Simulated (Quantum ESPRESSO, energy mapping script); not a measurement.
# Exchange couplings of the two nearest Ni shells in NiO and the energy of a further spin arrangement

## Problem

NiO is an antiferromagnetic insulator with the rock-salt structure, used to pin the magnetization of neighbouring films. Models of its ordering temperature or spin waves need exchange couplings, which can be extracted from total energies of a few collinear arrangements of the Ni moments. The test of such couplings is an arrangement that was not used to find them.

The energies below were computed with density-functional theory (PBE+U). The starting structure of one or more of the runs came from the Crystallography Open Database. Arrangements A and B have three Ni atoms in the cell, and arrangement C has two. All three come out insulating, but the parallel state, from which every energy difference is counted, has no gap at this level of theory.

| quantity | symbol | value | unit | origin |
| --- | --- | --- | --- | --- |
| energy of arrangement A (6 atoms in the cell) less the parallel state, per Ni atom | $\Delta E_A$ | −167.6 | meV | computed [1] |
| energy of arrangement B (6 atoms in the cell) less the parallel state, per Ni atom | $\Delta E_B$ | −106.9 | meV | computed [1] |
| moment on Ni in the parallel state (atomic sphere) | $m$ | 1.61 | μB | computed [1] |
| largest change of the moment between the arrangements | $\delta m$ | 9.7 | % | computed [1] |

[1] Computed: Quantum ESPRESSO, PBE+U (U − J: Ni 1.5 eV), smearing 0.05 eV, collinear, self-consistent, no spin-orbit coupling.

Constants: $k_B$ = 8.6173×10⁻⁵ eV/K.

The neighbours with reversed moment, averaged over the Ni atoms of each cell, are:

Ni–Ni shells and the mean number of antiparallel neighbours of one Ni atom in each arrangement (counted from the cells):

| shell | distance (Å) | neighbours z | antiparallel in A | antiparallel in B | antiparallel in C |
| --- | --- | --- | --- | --- | --- |
| 1 | 2.950 | 12 | 4 | 6.667 | 6 |
| 2 | 4.172 | 6 | 4 | 2.667 | 6 |
| 3 | 5.109 | 24 | 12 | 8 | 12 |

1. Relate the energy of an arrangement to these counts and find the couplings $J_1$ and $J_2$ from A and B.
2. Predict the energy of C, and determine which of the two input energies the prediction depends on.
3. Find the Curie–Weiss temperature of the classical model, and express $J_1$ in the convention $H=\sum_{\text{pairs}}J'\,\mathbf S_i\cdot\mathbf S_j$, each pair counted once.
4. Compare the prediction with the self-consistent energy of C. Can the omitted shells account for the difference, and is $J_1$ itself reliable?

## Couplings from reversed neighbours

Let the moments have fixed length and directions $\mathbf e_i$, and let them interact only in pairs, with couplings that do not depend on the arrangement:

$$E=-\sum_{i\ne j}J_{ij}\,\mathbf e_i\cdot\mathbf e_j .$$

Each pair is counted twice, and $J>0$ favours parallel moments. The parallel state has energy $-\sum_n z_nJ_n$ per Ni. Reversing a neighbour changes $\mathbf e_i\cdot\mathbf e_j$ from $+1$ to $-1$, so an arrangement $X$ with $n_{Xn}$ antiparallel neighbours in shell $n$ costs

$$\Delta E_X=2\sum_n n_{Xn}J_n$$

per Ni. Cutting the sum after the second shell leaves two unknowns for two energies. The determinant of the equations is

$$D=n_{A1}n_{B2}-n_{A2}n_{B1}=4\times2.667-4\times6.667=-16.00 .$$

The nearest-shell coupling is

$$J_1=\frac{\Delta E_A n_{B2}-\Delta E_B n_{A2}}{2D}=\frac{(-167.6)\times2.667-(-106.9)\times4}{2\times(-16.00)}=\frac{-19.39}{-32.00}=0.6059\ \text{meV},$$

and the second-shell coupling is

$$J_2=\frac{\Delta E_B n_{A1}-\Delta E_A n_{B1}}{2D}=\frac{(-106.9)\times4-(-167.6)\times6.667}{2\times(-16.00)}=\frac{689.8}{-32.00}=-21.56\ \text{meV}.$$

The large antiferromagnetic $J_2$ belongs to Ni pairs joined by a straight Ni–O–Ni bridge, the favourable geometry for superexchange. The small $J_1$ is what remains when two products of about −447 and −428 meV nearly cancel.

## Energy of arrangement C

In C all six second neighbours are antiparallel. This is the pattern of alternating (111) sheets known from NiO at low temperature. The prediction is

$$\Delta E_C=2(6J_1+6J_2)=2\,[6\times0.6059+6\times(-21.56)]=-251.4\ \text{meV}.$$

Both counts of C are $3/2$ times those of A. Within the two-shell model, therefore, $\Delta E_C=\tfrac32\Delta E_A$, and $\Delta E_B$ drops out. The prediction tests the sum $J_1+J_2$, but not how it is divided between the shells.

## Curie–Weiss temperature and spin convention

In the mean field of its neighbours a moment has energy $-2\sum_n z_nJ_n\,\mathbf e\cdot\langle\mathbf e\rangle$. A classical unit vector responds to a weak field with the factor $1/(3k_BT)$, which gives

$$\theta=\frac{2(z_1J_1+z_2J_2)}{3k_B}=\frac{2\,[12\times0.6059+6\times(-21.56)]\times10^{-3}\ \text{eV}}{3\times8.6173\times10^{-5}\ \text{eV/K}}=-945\ \text{K}.$$

This is the classical value. A quantum spin $S$ responds more strongly by the factor $(S+1)/S$, which is 2 for the $S=1$ of Ni²⁺. The same couplings then give −945 × 2 = −1890 K, and this is the figure to set beside a measured $\theta$.

For the other convention, equating the energies of one pair gives $J'=-2J/S^2$. With $S=m/2$ from the sphere moment,

$$J_1'=-\frac{2\times0.6059}{(1.61/2)^2}=-1.87\ \text{meV}.$$

The sphere misses part of the spin. With the whole spin $S=1$ of Ni²⁺ the magnitude would be about a third smaller.

## The miss and the farther shells

| quantity | this estimate | held against | unit | estimate less reference |
| --- | --- | --- | --- | --- |
| energy of arrangement C (4 atoms in the cell) less the parallel state, per Ni atom | −251.4 | −233.7 (a) | meV | −18 (−7.6 %) |

(a) Full calculation, as in [1].

The reference is a self-consistent calculation at the same level as the inputs. The two-shell model makes C too low by 18 meV, or 7.6 %. Couplings fitted to all the computed arrangements show which shells matter:

For reference: couplings fitted to all arrangements computed (exactly, where there are no more energies than couplings) (computed: Quantum ESPRESSO, PBE+U (U − J: Ni 1.5 eV), smearing 0.05 eV, collinear, self-consistent, no spin-orbit coupling):

| distance (Å) | neighbours | J (meV) |
| --- | --- | --- |
| 2.950 | 12 | 1.708 |
| 4.172 | 6 | −21.43 |
| 5.109 | 24 | 0.08203 |
| 5.900 | 12 | −1.251 |

The fourth shell lies at twice the nearest-neighbour vectors $\mathbf v$. In C, with two Ni per cell, a step of $2\mathbf v$ always restores the arrangement, so $n_{C4}=0$. In A and B, with three Ni per cell, $3\mathbf v$ restores it. A step of $2\mathbf v$ is then equivalent to $-\mathbf v$, and $n_4=n_1$. The third and fourth shells therefore add to the two-shell estimate

$$\Delta E_C-\tfrac32\Delta E_A=2(12-18)J_3+2(0-6)J_4=-12(J_3+J_4).$$

With the fitted values, the third shell contributes about −1 meV, which has the wrong sign, and the fourth about +15 meV. Together they supply about 14 of the missing 18 meV.

This makes the fourth shell a possible cause, but does not prove it. The fit includes the energy of C, and its $J_4$ can absorb other differences between the two-Ni and three-Ni cells. One of these is the response of the moments, which change by up to 9.7 % between arrangements. That could matter on the scale of the miss, though the data used here do not fix its sign.

The gapless parallel state is another possible cause. Couplings that suit the insulating arrangements need not give its energy correctly. If it lies $\delta$ per Ni above the pair model, $\Delta E_A$ and $\Delta E_C$ both fall by $\delta$, and $\Delta E_C-\tfrac32\Delta E_A$ rises by $\delta/2$. For C alone, a $\delta$ of about 2 × 18 = 36 meV would produce the whole miss without any farther shell.

## How far $J_1$ can be trusted

Two further arrangements test the couplings separately:

Arrangements: antiparallel neighbours in the three nearest shells and energy over the parallel state: the other members of the series, which the estimate doesn't use (computed: Quantum ESPRESSO 7.5, PBE+U, plane waves, collinear spin; energies in eV, moments in spheres):

| n₁ | n₂ | n₃ | ΔE (meV a magnetic atom) |
| --- | --- | --- | --- |
| 8.000 | 0 | 16.00 | 29.26 |
| 5.333 | 1.333 | 16.00 | −48.24 |

The first has the counts of alternating (001) sheets and no reversed second neighbours. The two-shell model gives it $16J_1$, about 10 meV, only a third of the computed energy. For the second it gives about −51 meV, close to the computed value, because $J_2$ dominates there.

Both arrangements have almost no gap, so they also test the offset $\delta$ of the parallel state. With $\delta$ = 36 meV and no farther shells, the couplings become $J_1$ = 0.6059 + 36 × (4 − 2.667)/32.00 = 2.106 meV and $J_2$ = −21.56 + 36 × (6.667 − 4)/32.00 = −18.56 meV. If only the parallel state is displaced, the first arrangement gets 16 × 2.106 − 36 = −2.3 meV, farther from the computed energy than before. If the two nearly gapless arrangements are displaced equally, the first gets 16 × 2.106 = 33.7 meV, which is close, but the second gets 2 × (5.333 × 2.106 − 1.333 × 18.56) = −27.0 meV, which is not. So simple an offset does not replace the farther shells, though the missing gap may still have a share in the miss.

Within the pair model, the choice of A and B accounts for the failure of $J_1$. In both, $n_4=n_1$ and $n_3=3n_2$, so the equations actually return $J_1+J_4$ and $J_2+3J_3$. The fitted values 1.708 and −1.251 meV add up to a $J_1+J_4$ of roughly 0.46 meV, near the 0.6059 meV found above, whereas the fitted $J_1$ alone is almost three times as large as that estimate. The coupling $J_2$ is much less exposed: the four-shell fit gives nearly the same value, and even the offset tried above changes it by only 3.0 meV. Its sign and most of its size therefore hold at this level of theory. The value of $J_1$, and $J_1'$ with it, is an effective number for three-Ni cells measured from a gapless state.

## The limiting input

For the energy of C the limiting input is $\Delta E_A$: an error in it enters multiplied by $3/2$, while an error in $\Delta E_B$ has no effect. For $J_1$ both energies matter, with derivatives of about $-1/12$ and $+1/8$. A departure of 10 meV from the two-shell form in either energy shifts $J_1$ by more than its own value, but shifts $J_2$ by only about a tenth or less. A departure of the parallel state enters both energies at once and partly cancels: 10 meV there shifts $J_1$ by 10/8 − 10/12 = 0.42 meV, still about two thirds of its value.

For real NiO a further limit is the Hubbard parameter behind all the energies. The 1.5 eV used here is low beside the several eV usual for this oxide. A larger value makes the virtual charge transfer of superexchange costlier, so it should lower the computed $|J_2|$ and $|\theta|$. Whether the values found here lie above or below the measured ones is not tested, since no measurement enters the comparison. If all the energy differences shrank by a common factor, the couplings, $\theta$ and the predicted $\Delta E_C$ would shrink by the same factor. That is not assured, because a larger parameter may also open a gap in the parallel state and so change its energy relative to the others in a different way.

Measured cost of this study's runs, whether or not they are used above (Quantum ESPRESSO's pw.x, SCF, PBE+U, spin-polarised, NiO, cutoff 612.3 eV), all on 4 MPI ranks of Arm Neoverse V1, shared host:

| atoms | k-mesh | runs | wall time |
| --- | --- | --- | --- |
| 4 | 7×7×5 | 2 | 21 to 23 s each |
| 4 | 8×8×8 | 2 | 42 to 46 s each |
| 6 | 8×8×3 | 2 | 43 to 47 s each |
| 6 | 7×7×7 | 2 | 71 s each |
| 6 | 8×8×8 | 2 | 2.7 to 2.9 min each |
